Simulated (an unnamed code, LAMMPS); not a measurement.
**A ladder of settings on ionic liquid MMIM+ dicyanamide with Li salt at 350 K (69 atoms)**

One fixed geometry of ionic liquid MMIM+ dicyanamide with Li salt at 350 K (69 atoms) is solved on a ladder of settings. A setting counts as converged where the r.m.s. difference of forces stays under 1 % of the r.m.s. force.

Calculated with the unnamed code; Kohn-Sham DFT, PBE+D4, PAW (set soft_2), plane waves.

This is a report of a sequence of runs, with most program output left out.

## Step 1: The structure

The cell holds 69 atoms: 23 C, 18 N, 27 H and 1 Li. Cell: a = 9.214 Å, b = 9.214 Å, c = 9.214 Å, α = 90.0°, β = 90.0°, γ = 90.0°. 3 MMIM+, 4 dicyanamide, 1 Li+ placed at random, at 1.19 g/cm³; overlaps pushed apart, then 10 ps at 700 K with Joung-Cheatham ions (J. Phys. Chem. B 112, 9020 (2008)); MMFF94 bonds, angles, torsions, charges and radii (Halgren, J. Comput. Chem. 17, 490 (1996)) in harmonic and 12-6 forms; charges of ions scaled by 0.8. Snapshot after 30 ps at 350 K and fixed volume.

Structure file:

```xyz
69
Lattice="9.2143 0.0000 0.0000 0.0000 9.2143 0.0000 0.0000 0.0000 9.2143" Properties=species:S:1:pos:R:3 pbc="T T T"
C     5.6231    3.2720    8.3436
N     4.5026    2.4357    8.7168
C     3.7660    2.4969    0.7081
C     3.0051    1.3860    0.8387
N     3.3237    0.6065    8.8802
C     2.7068    8.5294    8.4746
C     4.1309    1.3466    8.0957
H     5.5226    4.1358    8.9166
H     6.5725    2.6817    8.5709
H     5.5763    3.5883    7.3231
H     3.9607    3.2845    1.4634
H     2.3651    1.0633    1.6258
H     3.1674    7.7721    9.1041
H     1.6267    8.5224    8.8009
H     2.7368    8.2885    7.4666
H     4.5035    1.0933    7.1169
C     3.2778    5.9143    2.8867
N     4.0469    7.1479    2.8100
C     4.8044    7.4564    1.6899
C     5.5467    8.5881    2.0792
N     5.1012    8.9354    3.3490
C     5.4451    0.8507    4.2148
C     4.1133    8.1263    3.7670
H     2.1719    6.1781    2.8493
H     3.6651    5.1975    2.1778
H     3.3887    5.5075    3.8615
H     4.8959    6.6701    0.8530
H     6.3275    0.0287    1.6626
H     6.4652    0.7886    4.5812
H     5.1594    1.8409    3.8161
H     4.7622    0.6631    5.0608
H     3.4704    8.2070    4.6167
C     8.8408    2.8029    1.8208
N     8.8385    1.3452    1.9627
C     8.9084    0.4810    0.9183
C     8.8965    8.4823    1.5247
N     8.9958    8.6791    2.9388
C     8.9384    7.5675    3.8806
C     8.8918    0.7951    3.1876
H     0.6131    3.0905    1.5035
H     8.1508    3.0669    0.9562
H     8.6127    3.3136    2.7478
H     8.6921    0.9774    9.1675
H     8.6897    7.5227    1.1741
H     9.1830    6.5867    3.4519
H     0.4359    7.7724    4.6775
H     7.9190    7.5851    4.2935
H     8.7994    1.2999    4.1442
N     2.1501    5.4806    0.0667
C     2.4578    5.3026    8.1798
N     3.0418    5.0743    6.8538
C     1.8703    4.8449    5.9254
N     0.8687    4.8328    5.3252
N     6.7533    4.9986    2.1351
C     6.3138    4.8388    3.2074
N     5.7865    4.5363    4.4963
C     6.7912    3.8210    5.2562
N     7.5739    3.1116    5.7229
N     4.9191    7.8905    6.6040
C     6.0489    7.7869    6.9470
N     7.3998    7.8975    7.4292
C     7.8105    6.6203    7.9643
N     8.1131    5.5363    8.3618
N     0.7474    2.5138    7.5118
C     1.2765    1.8373    6.7284
N     1.9299    0.9568    5.7507
C     2.2911    1.6715    4.6211
N     2.5423    2.3117    3.6739
Li    8.9192    4.1290    6.9847
```

Before any run, some limits are plain. The network of contacts between molecules at the start is that of the classical potential that made the cell, and needn't be the one that DFT or experiment would give. The density was typed from a rule of thumb and may lie off the real one at this temperature. The Brillouin zone is sampled at Γ only, in a cell whose shortest periodic width is 9 Å.

## Step 2: The classical run that made the cell

A classical potential makes the cell.

This step: classical MD, Joung-Cheatham ions (J. Phys. Chem. B 112, 9020 (2008)); MMFF94 bonds, angles, torsions, charges and radii (Halgren, J. Comput. Chem. 17, 490 (1996)) in harmonic and 12-6 forms; charges of ions scaled by 0.8 (LAMMPS 22 Jul 2025 - Update 4).

The input, in.lmp:

```
# ionic liquid MMIM+ dicyanamide with Li salt
units real
atom_style full
boundary p p p
bond_style harmonic
angle_style harmonic
dihedral_style opls
improper_style harmonic
special_bonds lj 0 0 0.5 coul 0 0 0.75
read_data data.lmp
neigh_modify delay 0 every 1 check yes one 4000
comm_modify cutoff 12.0
timestep 0.5
thermo_style custom step time temp pe press density
thermo_modify norm yes
# push overlapping molecules apart
pair_style soft 2.6
pair_coeff * * 0.0
variable a equal ramp(1,60)
fix ad all adapt 1 pair soft a * * v_a
velocity all create 700 380016 mom yes dist gaussian
fix lim all nve/limit 0.03
fix lan all langevin 700 700 50 380017 zero yes
thermo 1000
run 3000 post no
unfix ad
pair_style lj/cut/coul/long 8.3
pair_modify mix arithmetic tail yes
pair_coeff 1 1 0.0678 3.3680   # C
pair_coeff 2 2 0.0721 3.1460   # N
pair_coeff 3 3 0.0678 3.5860   # C
pair_coeff 4 4 0.0678 3.3270   # C
pair_coeff 5 5 0.0216 2.5400   # H
pair_coeff 6 6 0.0721 3.3270   # N
# [... 21 lines left out ...]
compute msd all msd com yes
thermo 7500
fix md all nvt temp 350 350 100
run 30000 post no
print "== T350: mean square displacement over the hold $(c_msd[4]:%.2f) A^2"
unfix md
uncompute msd
write_dump all custom T350.dump id type xs ys zs modify sort id
```

Started as:

```sh
$ lmp -in in.lmp -log none -nocite
```

The input also reads data.lmp (atoms, bonds and types; not printed here).

## Step 3: Plane-wave single point

The first run fixes the reference, at a cutoff of 420 eV.

The input, input.yaml:

```yaml
crystal:
  lattice:
    - [9.21435, 0.0, 0.0]
    - [0.0, 9.21435, 0.0]
    - [0.0, 0.0, 9.21435]
  atoms:
    - { symbol: C, position: [0.61026, 0.3551, 0.9055] }
    - { symbol: "N", position: [0.48865, 0.26434, 0.946] }
    - { symbol: C, position: [0.40871, 0.27098, 0.07685] }
    - { symbol: C, position: [0.32613, 0.15042, 0.09102] }
    [... 59 atom lines left out ...]
    - { symbol: "N", position: [0.08111, 0.27281, 0.81523] }
    - { symbol: C, position: [0.13853, 0.1994, 0.73021] }
    - { symbol: "N", position: [0.20945, 0.10384, 0.6241] }
    - { symbol: C, position: [0.24864, 0.1814, 0.50151] }
    - { symbol: "N", position: [0.27591, 0.25088, 0.39872] }
    - { symbol: Li, position: [0.96797, 0.44811, 0.75802] }
kpoints:
  mp_grid: { grid: [1, 1, 1] }
hamiltonian:
  xc: pbe
  dispersion: d4
scf:
  occupations: { method: fixed }
output:
  forces: true
  stress: true
  populations: intrinsic
  dos:
    method: { smearing: { sigma: 0.08 } }
    de: 0.1
    projected: { site_lists: { C: [C], H: [H], Li: [Li], "N": ["N"] } }
  eigenvalues: true
  write_density: true
  write_potential: true
  volumetric_format: npy
  elf: true
```

Started as:

```sh
$ dft run input.yaml --threads 4 --pin off --max-ram 8192MiB --backend cpu --events-out ev --progress --plain --runs-dir out
```

The job ended after 5.7 s (4 threads of Arm Neoverse V2, shared host; peak memory 0.77 GiB; 20 s of CPU time).

Numbers from this run:

```yaml
free_energy: -13312.4267 eV
free_energy_per_atom: -192.9337 eV/atom
scf_cycles: 11
pressure: -3.045 GPa
r_m_s_force_component: 1.436 eV/Å
longest_force: 7.358 eV/Å
fermi_energy: 0.7887 eV
spacing_of_highest_filled_and_lowest_empty_level: 2.603 eV
```

The r.m.s. force component of 1.4 eV/Å and the pressure of -3.0 GPa set the scale for the differences below.

## Step 4: Functional HSE06+D4

HSE06 mixes in a quarter of exact exchange at short range, which counters self-interaction, at a higher cost. Besides, the parameters of the dispersion term change with the functional.

This step: Kohn-Sham DFT, HSE06+D4, PAW (set soft_2), plane waves (unnamed code).

input.yaml, the sections that differ from step 3:

```yaml
hamiltonian:
  xc: hse06
  dispersion: d4
output:
  forces: true
  stress: true
  populations: intrinsic
  dos:
    method: { smearing: { sigma: 0.1 } }
    de: 0.1
    projected: { site_lists: { C: [C], H: [H], Li: [Li], "N": ["N"] } }
  eigenvalues: true
# crystal, kpoints, scf: as in step 3
```

The job ended after 48 s (4 threads; peak memory 1.4 GiB).

The program notes that the exchange threshold is loose for the stress and the SCF threshold is loose for the stress.

Forces differ from the reference by 431 meV/Å r.m.s., 30 % of their size; the pressure by -3.1 GPa and the gap by +1.4 eV. It took 48 s and 21 cycles; the reference's time can't be set against it, since the two runs asked for unlike analyses.

Read from the output:

* free energy: -13308.8824 eV
* free energy per atom: -192.8824 eV/atom
* SCF cycles: 21
* pressure: -6.163 GPa
* r.m.s. force component: 1.39 eV/Å
* longest force: 6.406 eV/Å
* Fermi energy: -0.05975 eV
* gap (highest filled to lowest empty level): 4 eV

Length of the force by element and coordination:

```tsv
element	coordination	atoms	mean length of the force (eV/Å)	spread	least	most
C	all	23	2.76	1.49	0.865	6.41
C	2	7	3.70	1.61	1.88	6.41
C	3	10	2.54	1.29	0.865	5.29
C	4	6	2.02	0.989	0.915	3.95
H	all	27	0.972	0.598	0.158	2.39
Li	all	1	0.188	0	0.188	0.188
N	all	18	2.33	1.52	0.337	5.37
N	1	4	1.35	0.922	0.337	2.85
N	2	8	3.10	1.75	0.803	5.37
N	3	6	1.95	0.847	1.03	3.51
```

Intrinsic-atomic-orbital charges by element and coordination:

```tsv
element	coordination	atoms	mean charge (e)	spread	least	most
C	all	23	-0.0437	0.251	-0.417	0.282
C	2	7	0.238	0.0237	0.213	0.282
C	3	10	-0.0276	0.113	-0.125	0.229
C	4	6	-0.399	0.0094	-0.417	-0.386
H	all	27	0.216	0.021	0.170	0.252
Li	all	1	0.734	0	0.734	0.734
N	all	18	-0.308	0.207	-0.518	-0.0057
N	1	4	-0.423	0.0014	-0.425	-0.422
N	2	8	-0.469	0.0348	-0.518	-0.427
N	3	6	-0.0182	0.011	-0.0349	-0.0057
```

States in the cell by windows of 1 eV, zero at the Fermi level; the larger projections on atomic orbitals stand beside the total:

```tsv
from (eV)	to (eV)	total	C p	N p	H s	N s	C s
-14	-13	4.9	0.3	1.0	1.2	0.2	2.1
-13	-12	5.1	1.6	1.7	0.7	0.2	0.9
-12	-11	6.9	2.6	0.9	1.3	0.3	1.5
-11	-10	2.9	1.0	1.0	0.3	0.1	0.5
-10	-9	9.1	3.4	2.6	1.2	0.4	1.4
-9	-8	8.3	3.5	3.6	0.5	0.1	0.5
-8	-7	20.4	10.2	4.5	4.5	0.2	0.7
-7	-6	9.5	5.0	2.2	2.0	0.0	0.1
-6	-5	28.6	13.4	7.6	5.0	1.7	0.3
-5	-4	17.1	4.7	9.0	0.5	2.4	0.2
-4	-3	16.5	5.4	9.4	0.3	1.2	0.1
-3	-2	14.1	5.2	7.5	0.8	0.4	0.1
-2	-1	9.6	4.0	4.6	0.1	0.7	0.1
-1	0	7.2	0.1	6.9	0.0	0.0	0.0
0	1	0.8	0.0	0.8	0.0	0.0	0.0
1	3	0.0	0.0	0.0	0.0	0.0	0.0
3	4	1.2	0.6	0.4	0.1	0.0	0.0
4	5	8.9	5.3	2.0	0.6	0.1	0.2
```

With fixed occupations the program's Fermi level is the highest filled level; weight inside the gap is the broadening of levels at its edges.

Between -26 and -14 eV lie 49 more states.

The levels nearest the highest filled one (over half full), pooled over k-points and spins:

```tsv
level less the highest filled one (eV)	occupation
-1.66	2
-1.52	2
-0.751	2
-0.468	2
-0.419	2
0	2
4.00	0
4.22	0
4.45	0
4.78	0
4.90	0
5.10	0
```

## Step 5: Cutoff 250 eV

A lower cutoff means fewer plane waves; the question is what that does to the forces. It goes from 420 to 250 eV.

This step: Kohn-Sham DFT, PBE+D4, PAW (set soft_2), plane waves (unnamed code).

input.yaml, the sections that differ from step 4:

```yaml
hamiltonian:
  xc: pbe
  dispersion: d4
output:
  forces: true
  stress: true
  populations: intrinsic
  dos:
    method: { smearing: { sigma: 0.08 } }
    de: 0.1
    projected: { site_lists: { C: [C], H: [H], Li: [Li], "N": ["N"] } }
  eigenvalues: true
basis:
  ecutwfc: "250 eV"
# crystal, kpoints, scf: as in step 4
```

Elapsed: 3.6 s, on 4 threads; peak memory 0.47 GiB.

The program notes that the cutoff lies under the one recommended for these potentials.

Forces differ from the reference by 291 meV/Å r.m.s., 20 % of their size, far over a tolerance of 1 %; the energy by +466 meV/atom, the pressure by +2.4 GPa and the gap by +0.026 eV. The setting is coarser than the default on purpose.

## Step 6: Functional PBE0+D4

PBE0 mixes in a quarter of exact exchange at all ranges. Besides, the parameters of the dispersion term change with the functional.

This step: Kohn-Sham DFT, PBE0+D4, PAW (set soft_2), plane waves (unnamed code).

Edit input.yaml of step 5 so:

```diff
@@ -10,3 +10,3 @@
 hamiltonian:
-  xc: pbe
+  xc: pbe0
   dispersion: d4
@@ -23,3 +23 @@
   eigenvalues: true
-basis:
-  ecutwfc: "250 eV"
```

The job ended after 47 s (4 threads; peak memory 1.4 GiB; 2.8 min of CPU time).

Forces differ from the reference by 442 meV/Å r.m.s., 31 % of their size; the pressure by -3.2 GPa and the gap by +2.2 eV. It took 47 s and 19 cycles; the reference's time can't be set against it, since the two runs asked for unlike analyses.

## Step 7: Own harder PAW set (870 eV)

The potentials are swapped, which tests an error that a higher cutoff doesn't remove. Both sets freeze the same number of core electrons. Besides, the cutoff goes from 420 to 870 eV.

This step: Kohn-Sham DFT, PBE+D4, PAW (dft set), plane waves (unnamed code).

Edit input.yaml of step 6 so:

```diff
@@ -10,4 +10,5 @@
 hamiltonian:
-  xc: pbe0
+  xc: pbe
   dispersion: d4
+  pseudopotentials: { kind: paw, source: dft }
 scf:
@@ -17,3 +18,3 @@
   stress: true
-  populations: intrinsic
+  populations: true
   dos:
```

The job ended after 15 s (4 threads; peak memory 1.8 GiB; 60 s of CPU time).

Keys that differ from the reference: hamiltonian.pseudopotentials.kind = "paw" and hamiltonian.pseudopotentials.source = "dft".

Forces differ from the reference by 8.3 meV/Å r.m.s., 0.58 % of their size. It took 15 s and 14 cycles; the reference's time can't be set against it, since the two runs asked for unlike analyses.

## Step 8: All settings compared

Each row is set against the plane-wave reference (Kohn-Sham DFT, PBE+D4, PAW (set soft_2), plane waves; r.m.s. force component 1.44 eV/Å). Energies are set beside the reference only for runs with its functional, potentials and electron count. The program adds a Pulay correction for the finite basis to its stress, so pressure follows the cutoff otherwise than in a code without one. Times are for 4 threads of Arm Neoverse V2, shared host. The reference's time includes ELF and grids, which some other runs skip.

```tsv
run	Δ force, r.m.s. (meV/Å)	share of r.m.s. force (%)	Δ energy (meV/atom)	Δ pressure (GPa)	Δ gap (eV)	cycles	time	host memory (GiB)
reference	-	-	-	-	-	11	5.7 s	0.77
functional HSE06+D4	431	30.0	-	-3.12	1.40	21	48 s	1.4
cutoff 250 eV	291	20.3	466	2.44	0.0265	12	3.6 s	0.47
functional PBE0+D4	442	30.8	-	-3.22	2.17	19	47 s	1.4
own harder PAW set (870 eV)	8.34	0.581	-	-0.0142	0.002	14	15 s	1.8
```

## Step 9: The reference in detail

The comparisons rest on this run, so its electronic structure is set out here.

Neighbours are counted within 1.34 Å (H-C), 1.77 Å (C-C), 1.79 Å (C-N), 2.62 Å (C-Li), 2.52 Å (N-Li).

Length of the force by element and coordination:

```tsv
element	coordination	atoms	mean length of the force (eV/Å)	spread	least	most
C	all	23	2.96	1.85	0.437	7.36
C	2	7	4.71	1.65	2.74	7.36
C	3	10	2.35	1.50	0.437	6.24
C	4	6	1.94	0.972	0.826	3.80
H	all	27	0.935	0.563	0.226	2.11
Li	all	1	0.194	0	0.194	0.194
N	all	18	2.17	1.27	0.869	4.84
N	1	4	1.25	0.431	0.869	1.96
N	2	8	2.89	1.39	1.03	4.84
N	3	6	1.84	0.878	0.912	3.50
```

Intrinsic-atomic-orbital charges by element and coordination:

```tsv
element	coordination	atoms	mean charge (e)	spread	least	most
C	all	23	-0.0595	0.244	-0.426	0.256
C	2	7	0.213	0.0223	0.189	0.256
C	3	10	-0.0405	0.105	-0.129	0.204
C	4	6	-0.409	0.0092	-0.426	-0.396
H	all	27	0.215	0.0194	0.172	0.247
Li	all	1	0.726	0	0.726	0.726
N	all	18	-0.287	0.207	-0.482	0.0161
N	1	4	-0.410	9.0e-4	-0.411	-0.409
N	2	8	-0.445	0.0254	-0.482	-0.413
N	3	6	0.0045	0.0102	-0.0105	0.0161
```

Density of states as counts of states in windows of 1 eV (from the Fermi level), total and the larger projections:

```tsv
from (eV)	to (eV)	total	C p	N p	H s	N s
-10	-9	6.8	2.7	1.6	1.2	0.2
-9	-8	7.8	2.8	3.1	0.5	0.2
-8	-7	17.0	7.9	4.8	2.9	0.2
-7	-6	17.8	9.3	4.1	3.8	0.1
-6	-5	14.0	7.7	2.3	3.5	0.3
-5	-4	23.2	9.6	8.8	2.2	1.9
-4	-3	19.6	4.9	11.2	0.2	2.8
-3	-2	18.9	7.7	9.4	0.9	0.5
-2	-1	10.8	3.5	6.0	0.1	0.9
-1	0	6.5	0.1	6.3	0.0	0.0
0	1	1.5	0.0	1.5	0.0	0.0
1	2	0.0	0.0	0.0	0.0	0.0
2	3	4.1	2.2	1.4	0.3	0.0
3	4	9.8	5.5	1.6	0.7	0.2
4	5	14.9	5.7	4.5	1.1	0.6
```

The curve was stored every 0.10 eV, coarse against its broadening of 0.08 eV, so these counts are rough.

With fixed occupations the program's Fermi level is the highest filled level; weight inside the gap is the broadening of levels at its edges.

Between -26 and -10 eV lie 66 more states.

The levels nearest the highest filled one (over half full), pooled over k-points and spins:

```tsv
level less the highest filled one (eV)	occupation
-1.60	2
-1.47	2
-0.748	2
-0.478	2
-0.434	2
0	2
2.60	0
2.82	0
3.05	0
3.33	0
3.45	0
3.76	0
```

[end of part 1 of 2]

[Logs are printed without paths, hosts, clocks, repeated set-up lines and the standing remarks that a program may print on its own settings, such as how far it seeks lower states.]

[Hosts, paths, dates, database ids (printed as entryN), source tags and the programs' standing remarks are cut or masked in the printed files.]

[The MMFF94 radii named for the starting cell were scaled by 0.96; in molecules described by MMFF94, hydrogen bound to N, O or S took a small fixed 12-6 site in their place.]
